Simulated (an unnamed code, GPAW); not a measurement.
# Energy-loss spectra of MgBr2 (model structure) at finite momentum

What would EELS show for MgBr2 (model structure) at finite q? The cell was made here by substitution or stacking, whether or not such a phase is known. The cell is first relaxed with the unnamed code.

Program: GPAW 26.7.0. Level of theory: DFT, PBE, plane-wave PAW (GPAW data sets), scalar-relativistic, RPA, finite momentum transfer. Results are calculated unless marked as measured.

### Step 1. Starting point

The cell holds 3 atoms: 2 Br and 1 Mg. Cell: a = 3.893 Å, b = 3.893 Å, c = 29.846 Å, α = 90.0°, β = 90.0°, γ = 60.0°. All Mn replaced by Mg in a single layer of MnBr2. Vacuum lies along c. The height across the vacuum is the one that the program set for its solve, not the one typed.

### Step 2. Relaxation

Spectra hang on bond lengths, so the cell is first brought to its minimum.

This step: DFT, PBE, plane-wave PAW, default files, scalar-relativistic, relaxation (unnamed code).

input.yaml

```yaml
crystal:
  lattice:
    - [3.8929017874, 2.9e-09, 0.0]
    - [1.9464508912, 3.3713518437, 0.0]
    - [0.0, 0.0, 19.00877751]
  atoms:
    - { symbol: Br, position: [0.6666666667, 0.6666666667, 0.42048234] }
    - { symbol: Br, position: [0.3333333333, 0.3333333333, 0.57951766] }
    - { symbol: Mg, position: [0.0, 0.0, 0.5] }
  periodic: [true, true, false]
kpoints:
  mp_grid: { grid: [7, 7, 1] }
scf:
  occupations: { method: fermi_dirac, width: 0.05 }
hamiltonian:
  xc: pbe
output:
  forces: true
  stress: true
  write_density: true
  write_potential: true
  elf: true
  volumetric_format: npy
relax:
  f_tol: 0.02
  max_steps: 50
  cell: {}
```

Run with:

```
$ dft run input.yaml --threads 1 --pin off --max-ram 4096MiB --backend cpu --events-out ev --progress --plain --runs-dir out
```

Numbers of over 12 decimals in the logs are rounded to 6 here.

Output:

```text
[...]
F+E_penalty+E_count = -7494.68645096 eV   max|allowed force component| = 2.016e-3 eV/Å   (the final SCF, on the basis selected at the relaxed cell)
  cell:  # Å, volume = 389.9590 Å³
    - [3.884187, 2.886898317258899e-9, 0]
    - [1.942093, 3.363804, 0]
    - [0, 0, 29.846134]
  atoms:
    - { symbol: Br, position: [0.666667, 0.666667, 0.267956] }
    - { symbol: Br, position: [0.333333, 0.333333, 0.368936] }
    - { symbol: Mg, position: [0, 0, 0.318446] }
[key lines of the parts left out:]
SCF converged after 6 iterations
Free energy (F): -7494.686451 eV
Fermi energy:    -5.002847 eV
P = ½ c Tr σ = -0.0255 N/m
```

Run time: 14 s. Hardware: 1 thread of Arm Neoverse V2, shared host; peak memory 0.47 GiB.

With the open boundary the program solves in a cell lengthened to 29.8 Å along the normal; volumes below are of that cell.

Step by step:

```csv
step,energy less that of the first step (eV),largest force component (eV/Å),volume (Å³)
1,0.0000,0.0451,391.71
2,-0.0002,0.0395,391.10
3,-0.0006,0.0020,390.54
4,-0.0006,0.0020,389.96
5*,-0.0006,0.0020,389.96
```

Relaxation steps marked * repeat the geometry before them on a plane-wave basis chosen anew for their cell, so energy and pressure can jump there.

The run keeps the 12 symmetry operations that it works with, so distortions that break them were not tested.

```csv
cell as run,before,after,change
a (Å),3.893,3.884,-0.2 %
b (Å),3.893,3.884,-0.2 %
```

The relaxed structure:

```cif
data_structure
_symmetry_space_group_name_H-M 'P 1'
_symmetry_Int_Tables_number 1
_cell_length_a 3.8842
_cell_length_b 3.8842
_cell_length_c 29.8461
_cell_angle_alpha 90.000
_cell_angle_beta 90.000
_cell_angle_gamma 60.000
_cell_volume 389.96
loop_
_atom_site_label
_atom_site_type_symbol
_atom_site_fract_x
_atom_site_fract_y
_atom_site_fract_z
_atom_site_occupancy
Br1 Br 0.66667 0.66667 0.26796 1
Br2 Br 0.33333 0.33333 0.36894 1
Mg3 Mg 0.00000 0.00000 0.31845 1
```

The relaxation ends with a largest force component of 0.0020 eV/Å.

### Step 3. Ground state

First the ground state: is it a metal or has it a gap?

This step: DFT, PBE, plane-wave PAW (GPAW data sets), scalar-relativistic, ground state (GPAW 26.7.0).

The cell differs from the one that the last finished run ended in (c 29.846 → 19.009 Å).

gs.py

```python
from ase import Atoms
from ase.dft.bandgap import bandgap
from gpaw import GPAW, PW, FermiDirac

atoms = Atoms(['Br', 'Br', 'Mg'],
              cell=[[3.884186754614, 0.000000002893, 0.000000000000],
                    [1.942093374801, 3.363804403985, 0.000000000000],
                    [0.000000000000, 0.000000000000, 19.008777510000]],
              scaled_positions=[[0.666666666667, 0.666666666667, 0.420724038500],
                                [0.333333333333, 0.333333333333, 0.579275961500],
                                [1.000000000000, 0.000000000000, 0.500000000000]],
              pbc=[True, True, False])
atoms.calc = GPAW(mode=PW(500), xc='PBE', kpts={'size': (7, 7, 1), 'gamma': True},
                  occupations=FermiDirac(0.05), maxiter=150, txt='gs.txt')
print('energy (eV)', atoms.get_potential_energy())
print('Fermi level (eV)', atoms.calc.get_fermi_level())
print('valence electrons', atoms.calc.get_number_of_electrons())
print('gap (eV)', bandgap(atoms.calc, output=None)[0])
print('direct gap (eV)', bandgap(atoms.calc, direct=True, output=None)[0])
atoms.calc.write('gs.gpw')
```

Run with:

```
$ OMP_NUM_THREADS=1 python gs.py
```

Output:

```text
__  _  _
 | _ |_)|_||  |
 |__||  | ||/\| - 26.7.0

Versions:
  Python: 3.12.14
  ASE:    3.29.0
  Numpy:  2.5.5
  Scipy:  1.18.1
  Libxc:  7.0.0

Input parameters:
  mode=PW(ecut=500.0),
  kpts=MonkhorstPack(size=(7, 7, 1), gamma=True),
  maxiter=150,
  occupations=Occupations(name='fermi-dirac', width=0.05, fixmagmom=False),
  xc=XC(name='PBE')

Diagonalizing LCAO Hamiltonian
Converting LCAO to pw mode

        Br

[...]
|          5 |       -17.673 |     2.000 |
[...]
|         14 |         2.445 |     0.000 |
|         15 |         2.450 |     0.000 |

Gap: 4.774 eV
Transition (v -> c):
  (s=0, k=0, n=11, [0.00, 0.00, 0.00]) -> (s=0, k=0, n=12, [0.00, 0.00, 0.00])
No difference between direct/indirect transitions
vacuum-level: 2.710  # V

--- standard output ---
energy (eV) -9.381190
Fermi level (eV) -2.241050
valence electrons 24.0
gap (eV) 4.773725
direct gap (eV) 4.773725
[key lines of the parts left out:]
Converged in 17 steps
Free energy:      -9.381190
dipole moment: (-8.365632, -4.829900, -0.000029)  # |e|*Ang
```

Read-outs, printed or worked out from the files:

| Property | Result |
| --- | --- |
| energy | -9.381 eV |
| Fermi energy | -2.241 eV |
| gap on the k-mesh | 4.774 eV |
| direct gap on the mesh | 4.774 eV |
| electrons | 24 |

There is a gap, 4.77 eV on this mesh (points off the mesh can give less).

### Step 4. Bands for the response

At the fixed density, many empty bands are solved on the mesh of the response, since the spectrum sums over them.

This step: DFT, PBE, plane-wave PAW (GPAW data sets), scalar-relativistic, bands at fixed density (GPAW 26.7.0).

nscf.py

```python
from ase.dft.bandgap import bandgap
from gpaw import GPAW, FermiDirac

calc = GPAW('gs.gpw').fixed_density(kpts={'size': (24, 24, 1), 'gamma': True}, nbands=58, convergence={'bands': 52},
                                    occupations=FermiDirac(0.001), txt='nscf.txt')
print('gap (eV)', bandgap(calc, output=None)[0])
print('direct gap (eV)', bandgap(calc, direct=True, output=None)[0])
print('top band over the Fermi level (eV)', min(calc.get_eigenvalues(kpt=k)[51] for k in range(len(calc.get_ibz_k_points()))) - calc.get_fermi_level())
calc.write('full.gpw', mode='all')
```

Run with:

```
$ OMP_NUM_THREADS=1 python nscf.py
```

Output:

```text
Diagonalizing LCAO Hamiltonian
Converting LCAO to pw mode
convergence criteria:
- Maximum integral of absolute [eigenst]ate change: 4e-08 eV^2 / valence electron
maximum number of iterations: 150

SCF iterations
|iter     |      energy | eigst |  dens |
|iter:   1||             | +3.64 |       |
|iter:   2||             | +2.33 |       |
|iter:   3||             | +1.50 |       |
[...]
|iter:  13||             | -6.39 |       |
|iter:  14||             | -6.99 |       |
|iter:  15||             | -7.43c|       |
SCF steps: 15
  __  _  _
 | _ |_)|_||  |
 |__||  | ||/\| - 26.7.0

Versions:
  Python: 3.12.14
  ASE:    3.29.0
  Numpy:  2.5.5
  Scipy:  1.18.1
  Libxc:  7.0.0

Input parameters:
  mode=PW(ecut=500.0),
  convergence={'bands': 52},
  gpts=array([ 21,  21, 100]),
  kpts=MonkhorstPack(size=(24, 24, 1), gamma=True),
  maxiter=150,
  nbands=58,
  occupations=Occupations(name='fermi-dirac', width=0.001, fixmagmom=False),
  parallel={},
  xc=XC(name='PBE')

--- standard output ---
gap (eV) 4.773725
direct gap (eV) 4.773725
top band over the Fermi level (eV) 17.775123
```

### Step 5. Loss at finite momentum

The inverse dielectric function at finite momentum is what electrons and inelastic X-rays measure.

This step: DFT, PBE, plane-wave PAW (GPAW data sets), scalar-relativistic, RPA, finite momentum transfer (GPAW 26.7.0).

eels.py

```python
import numpy as np
from gpaw.response.df import DielectricFunction

df = DielectricFunction('full.gpw', frequencies={'type': 'nonlinear', 'domega0': 0.03, 'omega2': 8},
                        ecut=50,
                        eta=0.1,
                        nbands=52,
                        truncation='2D',
                        txt='df.txt')
for i, q_c in enumerate([[0.0000000000, 0.0833333333, 0.0000000000], [0.0000000000, 0.1666666667, 0.0000000000], [0.0000000000, 0.3333333333, 0.0000000000], [0.0000000000, 0.5000000000, 0.0000000000], [0.0000000000, 0.7500000000, 0.0000000000], [0.0000000000, 1.0000000000, 0.0000000000]]):
    df.get_eels_spectrum(xc='RPA', q_c=np.array(q_c), filename=f'eels_{i}.csv')
```

Run with:

```
$ OMP_NUM_THREADS=1 python eels.py
```

Output:

```text
Using integrator: PointIntegrator
NonLinearFrequencyDescriptor(from 0.000 to 97.120 eV, 538 points)
Nonperiodic BCs:  [False False  True]
Using integrator: PointIntegrator
NonLinearFrequencyDescriptor(from 0.000 to 97.120 eV, 538 points)
Nonperiodic BCs:  [False False  True]

Calculating chi0 body with:
    Ground state adapter containing:
    Number of spins: 1
    Number of kpoints: 576
    Number of irreducible kpoints: 61
    Number of completely occupied states: 12
    Number of partially occupied states: 12

    Linear response parametrization:
    q_c: [0.0, 0.0833333333, 0.0]
    Number of frequency points: 538
    Planewave cutoff: 50.0
    Number of bands: 52
    Number of planewaves: 196
    Broadening (eta): 0.1

Integrating chi0 body.

Symmetries of q_c:
    Direct symmetries (Uq -> q): 2
    Indirect symmetries (TUq -> q): 0
In total 2 allowed symmetries.

300 groups of equivalent kpoints. 47.916667% reduction.

Integral kind: spectral function
```

Read-outs, printed or worked out from the files:

```
centre of weight of the strongest loss peak in the window : 12.52 eV
```

The loss function −Im 1/ε(q,E) has structure finer than the step of the table below, so its rows give means over 1 eV, whole bins alone (the curve runs from 0 to 17.7 eV). Peaks (eV: height): q = 0.16 Å⁻¹ 11.0: 0.824, 11.9: 0.834, 13.9: 0.829; q = 0.31 Å⁻¹ 12.3: 0.524, 14.3: 0.691; q = 0.62 Å⁻¹ 8.7: 0.171, 14.8: 0.405; q = 0.93 Å⁻¹ 12.4: 0.214, 16.0: 0.243; q = 1.40 Å⁻¹ 12.6: 0.146, 14.0: 0.136, 16.2: 0.139.

The momentum lies along (0.00, 1.00, 0.00); shown as far as the bands summed reach, 18 eV; for a sheet the height is as the program scales it. Table of loss function −Im 1/ε(q,E) by energy loss; means over each step:

```csv
energy loss (eV),q = 0.16 Å⁻¹,q = 0.31 Å⁻¹,q = 0.62 Å⁻¹,q = 0.93 Å⁻¹,q = 1.40 Å⁻¹
1,7.1e-4,4.3e-4,2.5e-4,1.7e-4,1.2e-4
2,0.00156,9.3e-4,5.2e-4,3.6e-4,2.5e-4
3,0.00282,0.00162,8.8e-4,6.0e-4,4.2e-4
4,0.00582,0.00291,0.00142,9.6e-4,6.9e-4
5,0.0539,0.0181,0.00298,0.00235,0.00213
6,0.0865,0.0546,0.0233,0.0125,0.00976
7,0.214,0.0889,0.0525,0.0320,0.0211
8,0.416,0.221,0.0887,0.0546,0.0359
9,0.416,0.235,0.144,0.0879,0.0555
10,0.466,0.257,0.127,0.0897,0.0704
11,0.760,0.395,0.188,0.130,0.102
12,0.776,0.486,0.261,0.175,0.129
13,0.658,0.477,0.266,0.202,0.129
14,0.767,0.625,0.347,0.198,0.126
15,0.501,0.554,0.381,0.230,0.113
16,0.407,0.453,0.361,0.236,0.131
17,0.315,0.362,0.301,0.195,0.130
```

### Step 6. What came out

| Property | Result |
| --- | --- |
| centre of weight of the strongest loss peak in the window (loss at finite momentum, q = 0.16 per Å) | 12.5 eV |

At q = 0.16 Å⁻¹ the loss function has distinct maxima near 9.4 eV, 11.0 eV, 11.9 eV and 13.8 eV. Heights and fine structure depend on the k-mesh and the broadening typed. The window ends at 18 eV, and stronger loss can lie above it. Excitons are missing, and the PBE gap sets the onset of loss too low as a rule.

[Machine, clock and banner lines and Python warnings are left out of the logs.]

[Logs are printed without paths, hosts, clocks, repeated set-up lines and the standing remarks that a program may print on its own settings, such as how far it seeks lower states.]

[Hosts, paths, dates, database ids (printed as entryN), source tags and the programs' standing remarks are cut or masked in the printed files.]
